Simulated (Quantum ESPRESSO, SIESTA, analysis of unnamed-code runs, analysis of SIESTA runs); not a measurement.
# V_O in Cu2O (Pn-3m): how far do the levels depend on the basis and the k-points? (SIESTA)

Question: at which Fermi levels does V_O in Cu2O (Pn-3m) change its charge, and how much of the answer depends on the basis and the k-points? The model is a cell of 72 host atoms with 1 O taken out.

Method: SIESTA numerical-orbital DFT, PBEsol, DZP basis, PseudoDojo 0.4.1 potentials converted to PSML; charged supercells in a uniform background, point-charge correction with alignment at far sites, in SIESTA 5.4.2.

This is a report of a sequence of runs, with most program output left out.

In doubt: a PseudoDojo file used here is known to give poor structures and forces, which bears on pressures, cells, forces and phonons.

**1. The structure**

The cell holds 71 atoms: 48 Cu and 23 O. Its edges and angles: a = 9.489 Å, b = 12.003 Å, c = 8.487 Å, α = 90.0°, β = 90.0°, γ = 108.4°. It derives from Cu2O (space group Pn-3m). Nearest the centre at fractional (0.667, 0.667, 0.500): Cu57 at 1.84 Å, Cu45 at 1.84 Å, Cu59 at 1.84 Å, Cu48 at 1.84 Å, Cu43 at 3.52 Å, Cu24 at 3.52 Å, Cu39 at 3.52 Å, Cu20 at 3.52 Å.

As a file:

```xyz
71
Lattice="8.4873 4.2436 0.0000 -8.4873 8.4873 0.0000 0.0000 0.0000 8.4873" Properties=species:S:1:pos:R:3 pbc="T T T"
Cu    1.0609    1.0609    1.0609
Cu    1.0609    5.3045    1.0609
Cu    5.3045    5.3045    1.0609
Cu   -1.0609    3.1827    1.0609
Cu    3.1827    3.1827    1.0609
Cu    3.1827    7.4264    1.0609
Cu   -1.0609    1.0609    3.1827
Cu   -1.0609    5.3045    3.1827
Cu    3.1827    5.3045    3.1827
Cu   -3.1827    3.1827    3.1827
Cu    1.0609    3.1827    3.1827
Cu    5.3045    3.1827    3.1827
O     0.0000    0.0000    0.0000
O     0.0000    4.2436    0.0000
O     4.2436    4.2436    0.0000
O    -2.1218    2.1218    2.1218
O     2.1218    2.1218    2.1218
O     2.1218    6.3655    2.1218
Cu    1.0609    1.0609    5.3045
Cu    1.0609    5.3045    5.3045
Cu    5.3045    5.3045    5.3045
Cu   -1.0609    3.1827    5.3045
Cu    3.1827    3.1827    5.3045
Cu    3.1827    7.4264    5.3045
Cu   -1.0609    1.0609    7.4264
Cu   -1.0609    5.3045    7.4264
Cu    3.1827    5.3045    7.4264
Cu   -3.1827    3.1827    7.4264
Cu    1.0609    3.1827    7.4264
Cu    5.3045    3.1827    7.4264
O     0.0000    0.0000    4.2436
O     0.0000    4.2436    4.2436
O     4.2436    4.2436    4.2436
O    -2.1218    2.1218    6.3655
O     2.1218    2.1218    6.3655
O     2.1218    6.3655    6.3655
Cu   -3.1827    5.3045    1.0609
Cu   -3.1827    9.5482    1.0609
Cu    1.0609    9.5482    1.0609
Cu   -5.3045    7.4264    1.0609
Cu   -1.0609    7.4264    1.0609
Cu   -1.0609   11.6700    1.0609
Cu   -5.3045    5.3045    3.1827
Cu   -5.3045    9.5482    3.1827
Cu   -1.0609    9.5482    3.1827
Cu   -7.4264    7.4264    3.1827
Cu   -3.1827    7.4264    3.1827
Cu    1.0609    7.4264    3.1827
O    -4.2436    4.2436    0.0000
O    -4.2436    8.4873    0.0000
O     0.0000    8.4873    0.0000
O    -6.3655    6.3655    2.1218
O    -2.1218    6.3655    2.1218
O    -2.1218   10.6091    2.1218
Cu   -3.1827    5.3045    5.3045
Cu   -3.1827    9.5482    5.3045
Cu    1.0609    9.5482    5.3045
Cu   -5.3045    7.4264    5.3045
Cu   -1.0609    7.4264    5.3045
Cu   -1.0609   11.6700    5.3045
Cu   -5.3045    5.3045    7.4264
Cu   -5.3045    9.5482    7.4264
Cu   -1.0609    9.5482    7.4264
Cu   -7.4264    7.4264    7.4264
Cu   -3.1827    7.4264    7.4264
Cu    1.0609    7.4264    7.4264
O    -4.2436    4.2436    4.2436
O    -4.2436    8.4873    4.2436
O    -6.3655    6.3655    6.3655
O    -2.1218    6.3655    6.3655
O    -2.1218   10.6091    6.3655
```

The host's dielectric constants go in as inputs: 10.93 for the electrons alone, 12.03 with the ions, from a response run on this crystal (DFPT, PBEsol, Quantum ESPRESSO) at that run's own cell.

The cell's shortest repeat is 8.5 Å.

The primitive cell was relaxed at this level beforehand, to 76.42 Å³.

The defect-free supercell was relaxed beforehand, from displaced atoms: they ended at most 0.03 Å from the sites they started about, so the symmetric structure holds.

**2. Band edges**

Levels are counted from the valence top, which comes from the unit cell, dense mesh; the energy of the host comes from the defect-free supercell at the defects' own k-points, so that the host's part of the sampling error cancels.

The input, host.fdf:

```
SystemName                      Cu2O
SystemLabel                     host
NumberOfSpecies                 2
NumberOfAtoms                   6
%block ChemicalSpeciesLabel
  1   29 Cu
  2    8 O
%endblock ChemicalSpeciesLabel
LatticeConstant                 1.0 Ang
%block LatticeVectors
     4.243638000     0.000000000     0.000000000
     0.000000000     4.243638000     0.000000000
     0.000000000     0.000000000     4.243638000
%endblock LatticeVectors
AtomicCoordinatesFormat         Fractional
%block AtomicCoordinatesAndAtomicSpecies
     0.250000118     0.250000118     0.250000118  1
     0.749999882     0.749999882     0.250000118  1
     0.749999882     0.250000118     0.749999882  1
     0.250000118     0.749999882     0.749999882  1
     0.000000000     0.000000000     0.000000000  2
     0.500000000     0.500000000     0.500000000  2
%endblock AtomicCoordinatesAndAtomicSpecies
%block kgrid.MonkhorstPack
    8   0   0  0.00
    0   8   0  0.00
    0   0   8  0.00
%endblock kgrid.MonkhorstPack
XC.Functional                   GGA
XC.Authors                      PBEsol
PAO.BasisSize                   DZP
PAO.EnergyShift                 0.005 Ry
Mesh.Cutoff                     300 Ry
OccupationFunction              FD
ElectronicTemperature           0.01 eV
MaxSCFIterations                150
SCF.MustConverge                true
SCF.Mixer.Method                Pulay
SCF.Mixer.Weight                0.2
SCF.Mixer.History               10
SCF.DM.Tolerance                1.0e-4
SCF.H.Tolerance                 1.0e-3 eV
WriteForces                     true
Charge.Mulliken                 end
```

Started as:

```
> OMP_NUM_THREADS=1 siesta host.fdf > host.out
```

The job ended after 47 s (1 MPI rank of Arm Neoverse V1, shared host; peak memory 0.23 GiB).

The gap at this level is 0.46 eV.

Test of the sampling: at one point at (¼, ¼, ¼) the host's energy lies 4 meV an atom below its value on the primitive cell's dense mesh, close enough for the relaxations.

**3. Relaxing each charge state**

Each state starts from the atoms near the defect displaced at random, so that no symmetry of the ideal site is imposed. An odd electron count needs spin polarisation, and the total moment is held fixed to keep the state apart from its neighbours in spin. Basis functions without a nucleus stand at the vacant site, for electrons that may collect there. Charge −1 is shown in full.

The input, defect.fdf:

```
SystemName                      Cu48O23
SystemLabel                     defect
NumberOfSpecies                 3
NumberOfAtoms                   72
%block ChemicalSpeciesLabel
  1   29 Cu
  2    8 O
  3   -8 O_ghost
%endblock ChemicalSpeciesLabel
LatticeConstant                 1.0 Ang
%block LatticeVectors
     8.487276000     4.243638000     0.000000000
    -8.487276000     8.487276000     0.000000000
     0.000000000     0.000000000     8.487276000
%endblock LatticeVectors
AtomicCoordinatesFormat         Fractional
%block AtomicCoordinatesAndAtomicSpecies
     0.166666745     0.041666686     0.125000059  1
     0.500000078     0.375000020     0.125000059  1
     0.833333412     0.208333353     0.125000059  1
     0.166666588     0.291666647     0.125000059  1
     0.499999922     0.124999980     0.125000059  1
     0.833333255     0.458333314     0.125000059  1
     0.000000000     0.125000059     0.374999941  1
     0.329643033     0.459982080     0.377482383  1
     0.666666667     0.291666726     0.374999941  1
     0.000000000     0.374999941     0.374999941  1
     0.333333333     0.208333274     0.374999941  1
     0.666666667     0.041666608     0.374999941  1
     0.000000000     0.000000000     0.000000000  2
     0.333333333     0.333333333     0.000000000  2
     0.666666667     0.166666667     0.000000000  2
     0.000000000     0.250000000     0.250000000  2
     0.333333333     0.083333333     0.250000000  2
     0.664490977     0.416340044     0.255411667  2
     0.166666745     0.041666686     0.625000059  1
     0.498438929     0.375351255     0.619444489  1
     0.833333412     0.208333353     0.625000059  1
     0.166666588     0.291666647     0.625000059  1
     0.499999922     0.124999980     0.625000059  1
     0.835394473     0.458493888     0.619552625  1
     0.000000000     0.125000059     0.874999941  1
     0.333333333     0.458333392     0.874999941  1
     0.666666667     0.291666726     0.874999941  1
     0.000000000     0.374999941     0.874999941  1
     0.333333333     0.208333274     0.874999941  1
     0.666666667     0.041666608     0.874999941  1
     0.003029032     0.004223608     0.499406010  2
     0.328036571     0.331013998     0.498921748  2
     0.666666667     0.166666667     0.500000000  2
     0.000000000     0.250000000     0.750000000  2
     0.333333333     0.083333333     0.750000000  2
     0.661791686     0.413511177     0.750683982  2
     0.166666745     0.541666686     0.125000059  1
     0.500000078     0.875000020     0.125000059  1
     0.833832800     0.706911177     0.119555908  1
     0.166666588     0.791666647     0.125000059  1
     0.498540164     0.620687365     0.123932184  1
     0.833333255     0.958333314     0.125000059  1
    -0.003192979     0.627575095     0.374308309  1
     0.333333333     0.958333392     0.374999941  1
     0.669325410     0.793315286     0.379981643  1
    -0.004436147     0.872333256     0.377777357  1
     0.328314363     0.708695844     0.373934255  1
     0.671977745     0.544207984     0.375163441  1
     0.000000000     0.500000000     0.000000000  2
     0.333333333     0.833333333     0.000000000  2
     0.661522883     0.665697230     0.002177090  2
    -0.001368353     0.749865451     0.255702045  2
     0.333403321     0.583075136     0.255877787  2
     0.672108478     0.918462469     0.251005916  2
     0.166666745     0.541666686     0.625000059  1
     0.499440145     0.878932249     0.623910400  1
     0.834755921     0.704860292     0.626764067  1
     0.166666588     0.791666647     0.625000059  1
     0.501726272     0.626649089     0.619671986  1
     0.832545333     0.961163748     0.628959478  1
     0.000000000     0.625000059     0.874999941  1
     0.333333333     0.958333392     0.874999941  1
     0.663560965     0.790832995     0.879883411  1
     0.000000000     0.874999941     0.874999941  1
     0.333333333     0.708333274     0.874999941  1
     0.662533257     0.543329822     0.874029244  1
    -0.001469035     0.495722777     0.498695223  2
     0.329112925     0.830254314     0.502544621  2
    -0.001622744     0.746649732     0.753795038  2
     0.327942636     0.582364411     0.748685875  2
     0.662777038     0.914169699     0.746389325  2
     0.666666667     0.666666667     0.500000000  3
%endblock AtomicCoordinatesAndAtomicSpecies
%block kgrid.MonkhorstPack
    1   0   0  0.25
    0   1   0  0.25
    0   0   1  0.25
%endblock kgrid.MonkhorstPack
XC.Functional                   GGA
XC.Authors                      PBEsol
PAO.BasisSize                   DZP
PAO.EnergyShift                 0.005 Ry
Mesh.Cutoff                     300 Ry
NetCharge                       -1.0
Spin                            polarized
%block DM.InitSpin
    57   1.000
%endblock DM.InitSpin
Spin.Fix                        true
Spin.Total                      1.0
OccupationFunction              FD
ElectronicTemperature           0.01 eV
MaxSCFIterations                150
SCF.MustConverge                true
SCF.Mixer.Method                Pulay
SCF.Mixer.Weight                0.1
SCF.Mixer.History               10
SCF.DM.Tolerance                3.0e-4
SCF.H.Tolerance                 3.0e-3 eV
WriteForces                     true
Charge.Mulliken                 end
SaveRho                         true
SaveElectrostaticPotential      true
Charge.Hirshfeld                end
Charge.Voronoi                  end
MD.TypeOfRun                    Broyden
MD.Steps                        90
MD.MaxForceTol                  0.04 eV/Ang
MD.MaxDispl                     0.15 Ang
WriteCoorStep                   true
AtomCoorFormatOut               Fractional
%block Geometry.Constraints
  atom [72]
%endblock Geometry.Constraints
```

Started as:

```
> OMP_NUM_THREADS=1 siesta defect.fdf > defect.out
```

The job ended after 79 min (1 MPI rank; peak memory 1.1 GiB).

The steps and moves of this run count from the displaced start.

Relaxation path:

| step | energy less that of the first step (eV) | largest force (eV/Å) |
| --- | --- | --- |
| 0 | 0.0000 | 2.5525 |
| 1 | -0.7135 | 1.8085 |
| 2 | -1.0403 | 1.4516 |
| 3 | -1.5395 | 1.0232 |
| 4 | -2.0793 | 0.7088 |
| 5 | -2.1998 | 0.5762 |
| 6 | -2.4099 | 0.2937 |
| 7 | -2.2575 | 0.9410 |
| 8 | -2.3730 | 0.7690 |
| 9 | -2.4394 | 0.7283 |
| 10 | -2.5462 | 0.1792 |
| 11 | -2.5616 | 0.0810 |
| 12 | -2.5587 | 0.3162 |
| 13 | -2.5795 | 0.0513 |

The atoms that moved most (Å):

| atom | dx | dy | dz | length |
| --- | --- | --- | --- | --- |
| Cu57 | -0.258 | -0.190 | -0.221 | 0.389 |
| Cu48 | -0.249 | 0.167 | 0.205 | 0.363 |
| Cu45 | 0.201 | -0.226 | 0.181 | 0.353 |
| Cu59 | 0.205 | 0.181 | -0.175 | 0.325 |
| O70 | 0.186 | 0.191 | -0.133 | 0.298 |
| O69 | -0.176 | -0.132 | -0.161 | 0.273 |
| O54 | 0.125 | -0.191 | 0.145 | 0.271 |
| O18 | -0.149 | 0.162 | 0.114 | 0.248 |

The atoms nearest to the centre after the run:

| atom | distance (Å) |
| --- | --- |
| Cu48 | 1.467 |
| Cu57 | 1.470 |
| Cu45 | 1.472 |
| Cu59 | 1.475 |
| O18 | 3.401 |
| O54 | 3.408 |
| O69 | 3.411 |
| O70 | 3.414 |
| Cu46 | 3.437 |
| Cu60 | 3.460 |
| Cu43 | 3.461 |
| Cu66 | 3.465 |
| Cu20 | 3.465 |
| Cu8 | 3.468 |
| Cu41 | 3.469 |

Energies on the run's own zero. States near gap, by row:

| spin | k | band | energy (eV) | filled by count |
| --- | --- | --- | --- | --- |
| up | 0 | 522 | -3.291 | 1 |
| up | 0 | 523 | -3.251 | 1 |
| up | 0 | 524 | -3.172 | 1 |
| up | 0 | 525 | -3.049 | 1 |
| up | 0 | 526 | -2.045 | 1 |
| up | 0 | 527 | -1.792 | 0 |
| up | 0 | 528 | -1.638 | 0 |
| up | 0 | 529 | -1.462 | 0 |
| up | 0 | 530 | -1.254 | 0 |
| down | 0 | 521 | -3.295 | 1 |
| down | 0 | 522 | -3.271 | 1 |
| down | 0 | 523 | -3.231 | 1 |
| down | 0 | 524 | -3.153 | 1 |
| down | 0 | 525 | -3.027 | 1 |
| down | 0 | 526 | -2.01 | 0 |
| down | 0 | 527 | -1.772 | 0 |
| down | 0 | 528 | -1.621 | 0 |
| down | 0 | 529 | -1.437 | 0 |

Spin density in the bc plane at fractional x = 0.667, through the centre, with atoms of Cu and O within 0.45 Å of it.

Ten even steps from '0' (0.000 e/Å³) to '9' (0.051 e/Å³), each cell a mean:
```
0000011000000000000000010000000000
0141000026210000000100000131000000
2141000026220000000100000241100000
6210000003580000011000000024500000
1000000000010120000000000000100000
0000000000000320000000000000001100
0000000000000220000000000000001210
0000000000000000000000000000000000
0000000000000000000000000000000000
0000000000000000000000000000000000
0000011000000000000000000000000000
0000022000000000000000000000000000
0000011000000000000000000000000000
1140000014100000000020000000000000
3171000017120000001000000100000000
9210000001271000001000000000000001
1000000000010010000000000000001310
0000000000000131000000000000001510
0000000000000011000000000000002200
0000000000000000000000000000000000
0000000000000000000000000000000000
0000000000000000000000000000000000
0000011000000000000000000000000000
0000022000000000000001120000000000
```
Columns run along b (12.0 Å), rows up along c (8.5 Å). Atoms in or near the plane, at fractional coordinates: Cu at (0.30, 0.37), Cu at (0.03, 0.37), O at (0.17, 0.00), O at (0.43, 0.27), Cu at (0.29, 0.88), Cu at (0.04, 0.88), O at (0.17, 0.49), O at (0.42, 0.75), Cu at (0.77, 0.40), Cu at (0.57, 0.40), O at (0.67, 0.00), O at (0.90, 0.27), Cu at (0.79, 0.87), Cu at (0.54, 0.87) and more.

Valence density in the bc plane at fractional x = 0.667, through the centre, with atoms of Cu and O within 0.45 Å of it. It is the smooth field of the valence electrons, not physical close to the nuclei.

Ten steps, logarithmic in the rise over the least value, from '0' (0 e/Å³) to '9' (25 e/Å³), each cell a mean:
```
2332466423321000123225664233200001
7984344348962000268743443588620002
9996211269983111389962112799831113
8995100159973232389962002699732323
4652000125643564347631001366435653
1110000001124666322110000111246663
1000000000013665310000000000136653
0000000000002343200000000000023431
0000111100000121000000110000001210
0000122100000000000000110000000000
0001355310000000000011111100000000
0112566421100000001221111221000000
3432566523431000025763113675200001
7873355337873000148995215998410013
9994222259995111149995215999411115
9984100149984344336873113786234434
5652000025653466522321001232256642
1110000001212566521000000001256642
0000000000001355410000000000246531
0000000000000223200000000000023210
0000111000000111100001111000011110
0000233200000000000002332000000000
0001455310000000000014553100000000
0112566521100000001125665210000000
```
Columns run along b (12.0 Å), rows up along c (8.5 Å). Atoms in or near the plane, at fractional coordinates: Cu at (0.30, 0.37), Cu at (0.03, 0.37), O at (0.17, 0.00), O at (0.43, 0.27), Cu at (0.29, 0.88), Cu at (0.04, 0.88), O at (0.17, 0.49), O at (0.42, 0.75), Cu at (0.77, 0.40), Cu at (0.57, 0.40), O at (0.67, 0.00), O at (0.90, 0.27), Cu at (0.79, 0.87), Cu at (0.54, 0.87) and more.

The states that were run, at one point at (¼, ¼, ¼), on 1 MPI rank of Arm Neoverse V1, shared host:

| charge | moment (μB) | outcome | structures computed | largest displacement of a host atom from its site (Å) | lowest empty less highest filled level (eV) | time |
| --- | --- | --- | --- | --- | --- | --- |
| 0 | 0 | converged | 14 | 0.37 | 1.02 | 44 min |
| +2 | 0 | converged | 15 | 0.36 | 0.09 | 54 min |
| −1 | 1 | converged | 14 | 0.38 | 0.04 | 79 min |
| +1 | 1 | converged | 17 | 0.37 | 0.05 | 1.6 h |

Against the host's sites the lattice moves most at charge −1 (0.38 Å); the smallest move among the states is 0.36 Å.

**4. Corrections and levels**

A charged cell interacts with its images and the background. The point-charge term, screened by the static dielectric constant, takes that out, and the potential far from the defect is aligned with the host's. Chemical potentials: Cu (fcc) and O (O2 molecule), run alike.

By state, in eV; the first energy still holds the atoms taken out or put in:

| charge | moment (μB) | energy over the host, electrons at the valence top | point-charge term | potential shift at far sites | its spread | correction |
| --- | --- | --- | --- | --- | --- | --- |
| −1 | 1 | 448.256 | 0.171 | 0.185 | 0.110 | -0.014 |
| 0 | 0 | 447.454 | 0.000 | - | - | 0.000 |
| +1 | 1 | 447.672 | 0.171 | 0.040 | 0.105 | 0.211 |
| +2 | 0 | 447.968 | 0.684 | -0.031 | 0.121 | 0.622 |

Potentials at atomic sites for charge −1, some of the atoms; distances and the model charge refer to the site on which the defect was built:

| atom | distance from that site (Å) | potential less the host's (eV) | point-charge model (eV) |
| --- | --- | --- | --- |
| Cu48 | 1.467 | 0.166 | 0.479 |
| O70 | 3.414 | 0.673 | 0.044 |
| Cu41 | 3.469 | -0.025 | 0.055 |
| O71 | 3.669 | 0.060 | 0.010 |
| O68 | 4.290 | 0.163 | -0.011 |
| Cu2 | 4.534 | 0.112 | -0.035 |
| Cu44 | 5.493 | 0.028 | -0.062 |
| Cu40 | 5.548 | 0.031 | -0.043 |
| Cu23 | 6.256 | 0.081 | -0.082 |
| Cu29 | 6.266 | 0.098 | -0.092 |
| O15 | 7.345 | 0.105 | -0.093 |

Over the charge states the far sites scatter by a standard deviation of up to 0.12 eV about the model, a measure of how poorly the alignment is known.

Limit set by the element alone; other compounds of these elements are not counted. Chemical potentials from the elements' reference states: Cu 0.00 eV, O -1.04 eV. Formation energy by charge state (Cu-rich; gap 0.46 eV):

| charge | at valence top (eV) | at conduction bottom (eV) | correction included (eV) |
| --- | --- | --- | --- |
| +2 | 1.70 | 2.63 | 0.62 |
| +1 | 1.00 | 1.46 | 0.21 |
| 0 | 0.57 | 0.57 | 0.00 |
| −1 | 1.36 | 0.90 | -0.01 |

Fermi level (eV), lowest formation energy (eV) and a bar from the least value:
```
     0.00       0.57 
     0.04       0.57 
     0.08       0.57 
     0.13       0.57 
     0.17       0.57 
     0.21       0.57 
     0.25       0.57 
     0.29       0.57 
     0.34       0.57 
     0.38       0.57 
     0.42       0.57 
     0.46       0.57
```

Limit set by the element alone; other compounds of these elements are not counted. Chemical potentials from the elements' reference states: O 0.00 eV, Cu -0.52 eV. Formation energies (O-rich), with the Fermi level at the valence top and at the conduction bottom (gap 0.46 eV):

| charge | at valence top (eV) | at conduction bottom (eV) | correction included (eV) |
| --- | --- | --- | --- |
| +2 | 2.74 | 3.66 | 0.62 |
| +1 | 2.03 | 2.49 | 0.21 |
| 0 | 1.60 | 1.60 | 0.00 |
| −1 | 2.39 | 1.93 | -0.01 |

| Fermi level (eV) | lowest formation energy (eV) |
| --- | --- |
| 0.00 | 1.60 |
| 0.04 | 1.60 |
| 0.08 | 1.60 |
| 0.13 | 1.60 |
| 0.17 | 1.60 |
| 0.21 | 1.60 |
| 0.25 | 1.60 |
| 0.29 | 1.60 |
| 0.34 | 1.60 |
| 0.38 | 1.60 |
| 0.42 | 1.60 |
| 0.46 | 1.60 |

So at this level: (+2/+1) at -0.71 eV (-0.30 without the correction), (+1/0) at -0.43 eV (-0.22 without the correction) and (0/−1) at 0.79 eV (0.80 without the correction), in a gap of 0.46 eV. (+2/+1), (+1/0) and (0/−1) lie outside the gap, so the charge beyond is not the lowest at any Fermi level in the gap, within the error of the correction. At charge −1, 32 % of the majority spin lies within 4 Å of the centre, against 33 % for an even spread, which points to a carrier spread as in a band; the levels next to it are then no levels of a bound state. At charge +1, 27 % of the majority spin lies within 4 Å of the centre, against 33 % for an even spread, which points to a carrier spread as in a band; the levels next to it are then no levels of a bound state.

(Continued in part 2 of 2.)

[Logs are printed without paths, hosts, clocks, repeated set-up lines and the standing remarks that a program may print on its own settings, such as how far it seeks lower states.]

[Hosts, paths, dates, database ids (printed as entryN), source tags and the programs' standing remarks are cut or masked in the printed files.]

[For some hosts the program warned that the k-mesh of the response run may be too coarse for force constants and the static dielectric constant; such warnings are not shown here.]

[Charge tables in the logs are Mulliken or Hirshfeld populations, whose sizes and signs can differ; where basis functions stand at a vacancy, SIESTA counts their charge against the missing atom's valence.]

[In relaxation paths of CP2K, step 0 can be the structure after the first move, since the trajectory file begins there, and the last row can be the final structure solved once more.]

[This study's Quantum ESPRESSO runs used version 7.5.]
